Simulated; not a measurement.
# Self-trapping of an added hole in Ga2S3 (Cc)

Question: is an added hole in Ga2S3 (Cc) a free carrier or a small polaron? The trial puts it on one S atom. The model is a cell of 40 host atoms; several levels of theory are compared, with their cost.

Calculated with an electronic-structure code; plane-wave PAW DFT, PBE0 form with 0.159 exact exchange; relaxation of all atoms of a supercell at fixed charge in a uniform background; PAW set soft_1.

In doubt: the hybrid run may have settled on a false gap or state, so the values of those runs are not to be relied on; a hybrid run on one k-point, which bears on gaps, levels and energies.

### 1. The starting structure

The cell holds 40 atoms: 16 Ga and 24 S. Cell: a = 9.484 Å, b = 9.617 Å, c = 12.830 Å, α = 47.4°, β = 89.7°, γ = 84.4°. It derives from Ga2S3 (space group Cc). Nearest the centre at fractional (0.550, 0.467, 0.536): S36 at 0.00 Å, Ga16 at 2.45 Å, Ga7 at 2.46 Å, S20 at 3.51 Å, S27 at 3.55 Å, S21 at 3.63 Å, S30 at 3.66 Å, S38 at 3.67 Å. The cell carries charge +1.

Screening for the image-charge correction: ε∞ = principal values (6.13, 6.27, 6.46), ε0 = principal values (8.56, 9.31, 13.43), computed on the host (DFPT, PBEsol).

The cell's shortest repeat is 9.5 Å.

The centre named in tables marks the trial (one S atom), and distances without another origin count from it. The distances above are those of the displaced start.

### 2. Relaxation with the hole, PBE0 (α = 0.159)

Semilocal functionals spread an added carrier through self-interaction, so the relaxation is made with exact exchange mixed in. Its share α is set to 1/ε∞ of the host. A carrier doesn't trap itself from the perfect lattice, where equivalent sites compete, so the atoms around the trial site start displaced and the spin starts there. The total moment is locked to that of one carrier.

The input, qp1_M1_trap.hrelax/input.yaml:

```yaml
crystal:
  lattice:
    - [-3.60461404, 6.39417215, 6.00575128]
    - [7.51864054, 0.0, 5.99717609]
    - [11.12325458, 6.39417215, -0.00857519]
  atoms:
    - { symbol: Ga, position: [0.325057, 0.055595, 0.241731] }
    - { symbol: Ga, position: [0.325057, 0.055595, 0.741731] }
    - { symbol: Ga, position: [0.825057, 0.555595, 0.241731] }
    - { symbol: Ga, position: [0.825057, 0.555595, 0.741731] }
    - { symbol: Ga, position: [0.008269, 0.872383, 0.424943] }
    - { symbol: Ga, position: [0.008269, 0.872383, 0.924943] }
    - { symbol: Ga, position: [0.503246, 0.362054, 0.412137] }
    - { symbol: Ga, position: [0.508269, 0.372383, 0.924943] }
    - { symbol: Ga, position: [0.005953, 0.365625, 0.090774] }
    - { symbol: Ga, position: [0.005953, 0.365625, 0.590774] }
    - { symbol: Ga, position: [0.505953, 0.865625, 0.090774] }
    - { symbol: Ga, position: [0.505953, 0.865625, 0.590774] }
    - { symbol: Ga, position: [0.159226, 0.712352, 0.244047] }
    - { symbol: Ga, position: [0.159226, 0.712352, 0.744047] }
    - { symbol: Ga, position: [0.659226, 0.212352, 0.244047] }
    - { symbol: Ga, position: [0.671514, 0.183739, 0.76773] }
    - { symbol: S, position: [0.369633, 0.125228, 0.034101] }
    - { symbol: S, position: [0.369633, 0.125228, 0.534101] }
    - { symbol: S, position: [0.869633, 0.625228, 0.034101] }
    - { symbol: S, position: [0.869633, 0.625228, 0.534101] }
    - { symbol: S, position: [0.215899, 0.778961, 0.380367] }
    - { symbol: S, position: [0.215899, 0.778961, 0.880367] }
    - { symbol: S, position: [0.715899, 0.278961, 0.380367] }
    - { symbol: S, position: [0.715899, 0.278961, 0.880367] }
    - { symbol: S, position: [0.04029, 0.446515, 0.376041] }
    - { symbol: S, position: [0.04029, 0.446515, 0.876041] }
    - { symbol: S, position: [0.54029, 0.946515, 0.376041] }
    - { symbol: S, position: [0.54029, 0.946515, 0.876041] }
    - { symbol: S, position: [0.373959, 0.612847, 0.20971] }
    - { symbol: S, position: [0.373959, 0.612847, 0.70971] }
    - { symbol: S, position: [0.873959, 0.112847, 0.20971] }
    - { symbol: S, position: [0.873959, 0.112847, 0.70971] }
    - { symbol: S, position: [0.05018, 0.966921, 0.036468] }
    - { symbol: S, position: [0.05018, 0.966921, 0.536468] }
    - { symbol: S, position: [0.55018, 0.466921, 0.036468] }
    - { symbol: S, position: [0.55018, 0.466921, 0.536468], spin: 1.0 }
    - { symbol: S, position: [0.213532, 0.303569, 0.19982] }
    - { symbol: S, position: [0.213532, 0.303569, 0.69982] }
    - { symbol: S, position: [0.713532, 0.803569, 0.19982] }
    - { symbol: S, position: [0.713532, 0.803569, 0.69982] }
  host:
    repeats: [1, 1, 1]
    atoms:
      - { symbol: Ga, position: [0.325057, 0.055595, 0.241731] }
      - { symbol: Ga, position: [0.325057, 0.055595, 0.741731] }
      # ... 38 more atoms of the perfect host
total_charge: 1
basis:
  ecutwfc: 420
  xc_grid: 2
hamiltonian:
  xc: { preset: pbe0, exx: 0.159 }
  pseudopotentials: { kind: paw, paw: { folder: soft_1 } }
kpoints:
  mp_grid: { grid: [1, 1, 1] }
magnetization:
  spin_polarized: true
  initial_magnetization: 1
  spin_locking: { lock_magnetization: hard }
scf:
  occupations: { method: fixed }
  max_iter: 80
output:
  forces: true
  charged_corrections:
    epsilon: [[6.16, 0.0, -0.09], [0.0, 6.27, 0.0], [-0.09, 0.0, 6.43]]
    static_epsilon: [[9.44, 0.0, -1.87], [0.0, 9.31, 0.0], [-1.87, 0.0, 12.55]]
    defect_position: [0.55018, 0.466921, 0.536468]
relax:
  f_tol: 0.03
  max_steps: 45
  random_displacement: { amplitude: 0.02, seed: 828 }
checkpoint:
  write: "../qp1_M1_trap.hrelax.run"
  compress: false
  write_wavefunctions: true
  write_every: 100000
```

On the command line:

```console
> dft run input.yaml --threads 8 --pin off --max-ram 17899MiB --backend cpu --events-out ev --progress --plain --runs-dir out
```

Numbers of over 12 decimals in the logs are rounded to 6 here.

Log:

```text
[... repeated set-up lines and file paths are left out, and long positions are rounded to six places ...]
Engine: dft, aarch64-unknown-linux-gnu
Pseudopotentials: kind: paw
Pseudopotential: Ga, paw, valence charge 13, recommended cutoff 420 eV (normal), soft_1/Ga.paw
Pseudopotential: S, paw, valence charge 6, recommended cutoff 420 eV (normal), soft_1/S.paw
Functional definition: unnamed
  parameter a_1 = 0.159
  exchange = (1 - a_1)*pbe_x + a_1*exact_x
  correlation = pbe_c
davidson cushion auto → on  (no smearing: the cushion is to keep the highest requested band from converging to the state above it; pin scf.eigensolver.cushion to override)
Crystal: 40 atoms, lattice volume = 853.911 Å³
Basis set: ecut = 420 eV, 16707 PW (Γ), exchange–correlation on 128×144×180 points (8 copies of the dense FFT grid, shifted against one another)
Bands: 216, of which v1, the nominal top of the filled ones, is band 176 counted from 1 (175 counted from 0)
Symmetry: 1 space group operations
k-points: 1
Non-local potential: Ga, projectors of the file, l = 0: 2, l = 1: 2, l = 2: 3, l = 3: 1
Non-local potential: S, projectors of the file, l = 0: 2, l = 1: 2, l = 2: 1
PAW form: soft (Blöchl's): semilocal exchange-correlation on the pseudo side does not see the compensation charge
PAW frozen core: Ga, regenerated for the run's functional, and the local potential with it (the file was generated under x = pbe(κ = 0.804, μ = 0.219515), c = pbe(β = 0.066725))
PAW frozen core: S, regenerated for the run's functional, and the local potential with it (the file was generated under x = pbe(κ = 0.804, μ = 0.219515), c = pbe(β = 0.066725))
PAW one-centre angular grid: Ga, 590 points (default); XC on 64 Gauss nodes
PAW one-centre angular grid: S, 110 points (default); XC on 64 Gauss nodes
Initial density: superposition of atomic densities (chi_scale 0.1, normalization cell, long waves kept (reshape's long-wave potential 0.02 eV rms))
Starting moments: Σ|m| = 1 μB on 1 of 40 sites
Initial wavefunctions: pseudopotential atomic-orbital guess
Functional: x = pbe(κ = 0.804, μ = 0.219515), c = pbe(β = 0.066725), warm-up for x = 0.841 pbe(κ = 0.804, μ = 0.219515) + 0.159 exact, c = pbe(β = 0.066725)
iter 1 solved again at ethr=4.05e-3 eV; its pass at ethr=1.00e-1 eV (dr2=1.42e1 eV) is discarded
SCF iter   1: F=—  HF=-82211.899436 eV  |F-HF|=—  |Δ(HF+E_count)|=         —  Δρ=2.17e-2 (↑2.17e-2 ↓2.17e-2)  dr2=1.42e1  dr2_m=7.82e-2  M=1.000 μB ∫|m|=1.105 μB  β_m=0.30  ethr=4.05e-3  ⟨swp⟩=11.0  Hψ=2597  notcnv=0
preconditioner: auto → none  [insulator: Δε(μ)=0.517 eV  Ē_g=13.743 eV  n_scr=196 (ndim 8)  ℏωp=23.8 eV  f_vac=0.000]
SCF iter   2: F=—  HF=-82209.582472 eV  |F-HF|=—  |Δ(HF+E_count)|=    2.32e0  Δρ=1.59e-2 (↑1.38e-2 ↓1.59e-2)  dr2=6.54e0  dr2_m=1.66e-1  M=1.000 μB ∫|m|=1.160 μB  β_m=0.39  ethr=4.05e-3  ⟨swp⟩=3.0  Hψ=990  notcnv=0
SCF iter   3: F=—  HF=-82210.174196 eV  |F-HF|=—  |Δ(HF+E_count)|=   5.92e-1  Δρ=1.13e-2 (↑9.48e-3 ↓1.13e-2)  dr2=7.69e0  dr2_m=5.93e-2  M=1.000 μB ∫|m|=1.123 μB  β_m=0.36  ethr=1.86e-3  ⟨swp⟩=4.0  Hψ=1086  notcnv=0
SCF iter   4: F=—  HF=-82209.103950 eV  |F-HF|=—  |Δ(HF+E_count)|=    1.07e0  Δρ=5.07e-3 (↑4.02e-3 ↓5.07e-3)  dr2=6.66e-1  dr2_m=2.07e-2  M=1.000 μB ∫|m|=1.125 μB  β_m=0.42  ethr=1.86e-3  ⟨swp⟩=3.0  Hψ=1009  notcnv=0
SCF iter   5: F=—  HF=-82209.114446 eV  |F-HF|=—  |Δ(HF+E_count)|=   1.05e-2  Δρ=3.16e-3 (↑1.99e-3 ↓3.16e-3)  dr2=5.60e-1  dr2_m=1.25e-2  M=1.000 μB ∫|m|=1.130 μB  β_m=0.38  ethr=1.90e-4  ⟨swp⟩=4.5  Hψ=1143  notcnv=0
SCF iter   6: F=—  HF=-82209.065020 eV  |F-HF|=—  |Δ(HF+E_count)|=   4.94e-2  Δρ=1.27e-3 (↑8.87e-4 ↓1.27e-3)  dr2=5.79e-2  dr2_m=2.93e-3  M=1.000 μB ∫|m|=1.128 μB  β_m=0.35  ethr=1.60e-4  ⟨swp⟩=3.0  Hψ=1002  notcnv=0
SCF iter   7: F=—  HF=-82209.062915 eV  |F-HF|=—  |Δ(HF+E_count)|=   2.11e-3  Δρ=4.71e-4 (↑4.58e-4 ↓4.71e-4)  dr2=1.19e-2  dr2_m=5.24e-4  M=1.000 μB ∫|m|=1.129 μB  β_m=0.31  ethr=1.65e-5  ⟨swp⟩=5.0  Hψ=1099  notcnv=0
iter 8 solved again at ethr=3.00e-7 eV; its pass at ethr=3.39e-6 eV (dr2=1.05e-3 eV) is discarded
SCF iter   8: F=—  HF=-82209.062331 eV  |F-HF|=—  |Δ(HF+E_count)|=   5.84e-4  Δρ=2.77e-4 (↑2.60e-4 ↓2.77e-4)  dr2=1.08e-3  dr2_m=3.28e-4  M=1.000 μB ∫|m|=1.132 μB  β_m=0.40  ethr=3.00e-7  ⟨swp⟩=3.0  Hψ=2126  notcnv=0
SCF iter   9: F=—  HF=-82209.062755 eV  |F-HF|=—  |Δ(HF+E_count)|=   4.24e-4  Δρ=2.45e-4 (↑1.49e-4 ↓2.45e-4)  dr2=8.54e-4  dr2_m=2.31e-4  M=1.000 μB ∫|m|=1.134 μB  β_m=0.46  ethr=3.00e-7  ⟨swp⟩=4.0  Hψ=1092  notcnv=0
SCF iter  10: F=—  HF=-82209.063551 eV  |F-HF|=—  |Δ(HF+E_count)|=   7.96e-4  Δρ=1.12e-4 (↑7.31e-5 ↓1.12e-4)  dr2=2.50e-4  dr2_m=4.80e-5  M=1.000 μB ∫|m|=1.135 μB  β_m=0.40  ethr=2.43e-7  ⟨swp⟩=3.0  Hψ=1064  notcnv=0
SCF iter  11: F=—  HF=-82209.063570 eV  |F-HF|=—  |Δ(HF+E_count)|=   1.98e-5  Δρ=4.91e-5 (↑4.49e-5 ↓4.91e-5)  dr2=8.08e-5  dr2_m=1.29e-5  M=1.000 μB ∫|m|=1.136 μB  β_m=0.36  ethr=7.12e-8  ⟨swp⟩=4.0  Hψ=1099  notcnv=0
SCF iter  12: F=—  HF=-82209.063584 eV  |F-HF|=—  |Δ(HF+E_count)|=   1.35e-5  Δρ=5.91e-5 (↑2.74e-5 ↓5.91e-5)  dr2=8.57e-5  dr2_m=1.13e-5  M=1.000 μB ∫|m|=1.137 μB  β_m=0.33  ethr=2.30e-8  ⟨swp⟩=4.0  Hψ=1072  notcnv=0
SCF iter  13: F=—  HF=-82209.063585 eV  |F-HF|=—  |Δ(HF+E_count)|=   1.44e-6  Δρ=2.69e-5 (↑1.61e-5 ↓2.69e-5)  dr2=1.20e-5  dr2_m=3.06e-6  M=1.000 μB ∫|m|=1.137 μB  β_m=0.35  ethr=2.30e-8  ⟨swp⟩=3.0  Hψ=954  notcnv=0
SCF iter  14: F=—  HF=-82209.063588 eV  |F-HF|=—  |Δ(HF+E_count)|=   2.25e-6  Δρ=1.80e-5 (↑8.50e-6 ↓1.80e-5)  dr2=6.33e-6  dr2_m=1.16e-6  M=1.000 μB ∫|m|=1.137 μB  β_m=0.34  ethr=3.41e-9  ⟨swp⟩=3.0  Hψ=1049  notcnv=0
SCF iter  15: F=—  HF=-82209.063588 eV  |F-HF|=—  |Δ(HF+E_count)|=   7.01e-7  Δρ=4.62e-6 (↑3.67e-6 ↓4.62e-6)  dr2=2.48e-7  dr2_m=8.88e-8  M=1.000 μB ∫|m|=1.137 μB  β_m=0.38  ethr=1.80e-9  ⟨swp⟩=3.0  Hψ=1033  notcnv=0
SCF iter  16: F=-82209.063588 eV  HF=-82209.063589 eV  |F-HF|=2.74e-8  |Δ(HF+E_count)|=   1.84e-7  Δρ=2.26e-6 (↑1.79e-6 ↓2.26e-6)  dr2=7.93e-8  dr2_m=1.93e-8  M=1.000 μB ∫|m|=1.137 μB  ethr=7.06e-11  ⟨swp⟩=5.0  Hψ=1553  notcnv=0
SCF 1 converged in 16 iterations: F = -82209.063588 eV  dr2 = 7.93e-8
  greatest PAW one-centre occupation: 0.995 electrons in one spin orbital (limit 2), on the Ga atom at site 12 (counted from 0), in its partial waves of l = 2
the semilocal start has a gap of 0.241 eV: under exact exchange another state, often on complex orbitals, can lie lower than the one that it leads to. A single point with scf.lower_state_search: full and scf.eigensolver.gamma_real: false can look for it
Initial density: handed on by an earlier stage of this run
[...]
relax step   5: F+E_penalty+E_count = -82227.10280529 eV  Δ(F+E_penalty+E_count) = -1.417e-3 eV  max|allowed force component| = 1.258e-2 eV/Å  Δτ_max = 0.0228 Å  (15 SCF iters, accepted)
hybrid SCF converged: 2 outer / 15 inner (+0 warm-up), last move |dexx| = 4.06e-6 eV, tail = 3.70e-8 eV
Magnetization: 1.0000 μB (176.0000 up, 175.0000 down)
Absolute magnetization: 1.2106 μB (∫|ρ↑−ρ↓|, with the PAW one-centre terms)
Spin contamination: 0.0031 ħ² per cell (⟨S²⟩ above its minimum at these occupations)
Per-site moments (μB) at R_I (Å): [(-0.00080791, 0.912831), (-0.000844077, 0.913166), (-0.000850243, 0.913418), [... 37 left out ...]
Free energy (F): -82227.102805 eV
Harris-Foulkes:  -82227.102805 eV  (|F-HF|=1.59e-9)
Internal energy: -82227.102805 eV  (E = F + TS)
E sigma→0 (E₀):  -82227.102805 eV
Fermi energy:    4.990068 (↑ 4.908725, ↓ 4.990068) eV
--- Per-component energies (eV) ---
  E_band       = -1941.687403
  E_kinetic    = 4292.572561
  E_local      = -31955.213699  (includes V_loc(G=0)·N_el)
  E_nonlocal   = -622.726784
  E_hartree    = 18314.750036
  E_xc         = -2665.908008
  E_vxc        = -2438.882637  (∫ρ·V_xc dr)
  E_exx        = -753.206079  (= α·E_x^exact, valence–valence)
  E_paw        = -46260.655867  (= ΣΔE_a)
  E_vpaw       = -6340.521690  (= ΣTr[D̂ρ^β])
  E_aug_tail   = -0.003204  (compensation charges beyond the density's cutoff)
  E_ewald      = -22576.096510
  E_core_change = -0.615250  (= ΣΔE_core)
  E_smearing   = -0.000000  (= −TS)
  E_closure    = -0.000000  (closes the sum)
  E_deformation_potential = 12.165372  (in the stress; not in F)
  Σ components = -82227.102805   (vs F -82227.102805, Δ=0.00e0)
--- Forces (eV/Å), atoms counted from 1 ---
  atom   1  Ga    -0.00486821    -0.00293230    -0.00531670
  atom   2  Ga     0.00060674     0.00419531    -0.00407403
  atom   3  Ga     0.00271984    -0.00283786     0.00080746
  atom   4  Ga    -0.00585797     0.00478512    -0.00467311
  atom   5  Ga    -0.00693146    -0.00213090    -0.00493990
  atom   6  Ga     0.00017226     0.00160884     0.00161881
  atom   7  Ga     0.00282252    -0.00169229    -0.00454625
  atom   8  Ga     0.00091930     0.00267739     0.00610521
  atom   9  Ga    -0.00140857    -0.00781731     0.00122838
  atom  10  Ga     0.00089483     0.00430091     0.00214010
  atom  11  Ga    -0.00186498     0.01130807     0.00148792
  atom  12  Ga    -0.00119081     0.00670712    -0.00223101
  atom  13  Ga    -0.00018648    -0.01257762     0.00081620
  atom  14  Ga     0.00314045     0.00254008    -0.00285792
  atom  15  Ga    -0.00228280    -0.00655320     0.00457736
  atom  16  Ga     0.00199941     0.00070661    -0.00176974
  atom  17  S      0.00427341     0.00115198    -0.00085844
  atom  18  S     -0.00015112     0.00223141     0.00401387
  atom  19  S     -0.00056732     0.00271121    -0.00026185
  atom  20  S      0.00151873     0.00028589     0.00129220
  atom  21  S      0.00004392     0.00145070     0.00267554
  atom  22  S     -0.00174867    -0.00280520     0.00122220
  atom  23  S     -0.00123932     0.00054246     0.00255671
  atom  24  S      0.00441161    -0.00144505     0.00473266
  atom  25  S      0.00469246     0.00265115    -0.00196171
  atom  26  S     -0.00097751    -0.00086413    -0.00084071
  atom  27  S     -0.00332816     0.00249157    -0.00040734
  atom  28  S     -0.00361503    -0.00430498    -0.00064779
  atom  29  S     -0.00029386     0.00352980    -0.00419574
  atom  30  S     -0.00236789    -0.00180874     0.00679706
  atom  31  S      0.00112699     0.00251523    -0.00236285
  atom  32  S     -0.00209419    -0.00333587     0.00174194
  atom  33  S     -0.00161218     0.01105867    -0.00464295
  atom  34  S      0.00595327     0.00111765     0.00096273
  atom  35  S     -0.00088450     0.00363601    -0.00594885
  atom  36  S      0.00052643    -0.00384414     0.00280946
  atom  37  S      0.00452333     0.00667648     0.00479081
  atom  38  S      0.00259389    -0.00469101     0.00028374
  atom  39  S     -0.00502141    -0.00918447    -0.00124705
  atom  40  S      0.00510252    -0.01185407     0.00058125
  max |Σ_I F_I| component: 5.42e-4 eV/Å
--- Charged-cell corrections in eV (Makov–Payne, q = +1.000 e, ε = [[9.440, 0.000, -1.870], [0.000, 9.310, 0.000], [-1.870, 0.000, 12.550]]) ---
  F (periodic)     = -82227.102805  (uncorrected; the corrections below are reported, never added to it)
  E_corr1          = +0.209271  (monopole, q²α_M/2ε̄L, of the cell on which ε is isotropic)
  F Makov-Payne    = -82226.893534  (F + E_corr1; no measured alignment; for a localised charge, not one spread in a band: unchecked)
  no potential alignment in this run, which stands beside a crystal: run the host's input off dft write-host-input, and read the two finished runs by dft place-levels (neither reads a slab, a wire or a sheet, whose cell leaves a vacuum)
--- Band table (eV) ---
  k-point 0 ↑: bands = ["-11.4404", "-11.4402", "-11.4377", "-11.4308", [... 188 left out ...] "10.4873", "10.4882", "10.5197", "10.6247"]
  k-point 0 ↓: bands = ["-11.4382", "-11.4381", "-11.4343", "-11.4278", [... 188 left out ...] "10.5081", "10.5089", "10.5217", "10.6376"]
  guard bands above this table: 20 of the run's 216 bands. The solve was not asked for them (output.publish_guard_bands: true or output.eigenvalues: true publishes all)
--- Relaxed structure (5 steps of the walk, 5 accepted, 0 SCFs on fresh bases) ---
  F+E_penalty+E_count = -82227.10280529 eV   max|allowed force component| = 1.258e-2 eV/Å
  atoms:
    - { symbol: Ga, position: [0.327122, 0.049821, 0.245408] }
    - { symbol: Ga, position: [0.327402, 0.049581, 0.745396] }
    - { symbol: Ga, position: [0.827362, 0.549553, 0.245459] }
    - { symbol: Ga, position: [0.827158, 0.549613, 0.745432] }
    - { symbol: Ga, position: [0.004801, 0.872089, 0.423094] }
    - { symbol: Ga, position: [0.004854, 0.872013, 0.922977] }
    - { symbol: Ga, position: [0.504823, 0.372200, 0.422780] }
    - { symbol: Ga, position: [0.504832, 0.371878, 0.923141] }
    - { symbol: Ga, position: [0.008743, 0.365811, 0.090745] }
    - { symbol: Ga, position: [0.009034, 0.365894, 0.590531] }
    - { symbol: Ga, position: [0.508961, 0.866106, 0.090572] }
    - { symbol: Ga, position: [0.508814, 0.865828, 0.590732] }
    - { symbol: Ga, position: [0.159692, 0.715398, 0.241257] }
    - { symbol: Ga, position: [0.159579, 0.715130, 0.741402] }
    - { symbol: Ga, position: [0.659545, 0.215056, 0.241476] }
    - { symbol: Ga, position: [0.659760, 0.215206, 0.741239] }
    - { symbol: S, position: [0.370378, 0.121060, 0.037330] }
    - { symbol: S, position: [0.370381, 0.121148, 0.537261] }
    - { symbol: S, position: [0.870308, 0.621200, 0.037278] }
    - { symbol: S, position: [0.870527, 0.620947, 0.537369] }
    - { symbol: S, position: [0.212874, 0.778657, 0.379786] }
    - { symbol: S, position: [0.213009, 0.778558, 0.879881] }
    - { symbol: S, position: [0.712955, 0.278527, 0.379891] }
    - { symbol: S, position: [0.712918, 0.278413, 0.879822] }
    - { symbol: S, position: [0.043137, 0.447618, 0.376111] }
    - { symbol: S, position: [0.042788, 0.447612, 0.876305] }
    - { symbol: S, position: [0.542718, 0.947633, 0.376291] }
    - { symbol: S, position: [0.543100, 0.947553, 0.876310] }
    - { symbol: S, position: [0.373999, 0.616790, 0.207081] }
    - { symbol: S, position: [0.373964, 0.616309, 0.707520] }
    - { symbol: S, position: [0.873927, 0.116392, 0.207416] }
    - { symbol: S, position: [0.874113, 0.116490, 0.707240] }
    - { symbol: S, position: [0.045199, 0.968222, 0.034166] }
    - { symbol: S, position: [0.045860, 0.968104, 0.534195] }
    - { symbol: S, position: [0.545952, 0.468121, 0.034141] }
    - { symbol: S, position: [0.545325, 0.467958, 0.534273] }
    - { symbol: S, position: [0.215929, 0.297969, 0.204354] }
    - { symbol: S, position: [0.216101, 0.297390, 0.704862] }
    - { symbol: S, position: [0.715923, 0.797058, 0.205347] }
    - { symbol: S, position: [0.716085, 0.797667, 0.704557] }
```

Elapsed: 6 min, on 8 threads of Arm Neoverse V2, shared host; peak memory 2.3 GiB.

(Part 1 of 2 ends here.)

[Logs are printed without paths, hosts, clocks, repeated set-up lines and the standing remarks that a program may print on its own settings, such as how far it seeks lower states.]

[Hosts, paths, dates, database ids (printed as entryN), source tags and the programs' standing remarks are cut or masked in the printed files.]

[For some hosts the program warned that the k-mesh of the response run may be too coarse for force constants and the static dielectric constant; such warnings are not shown here.]
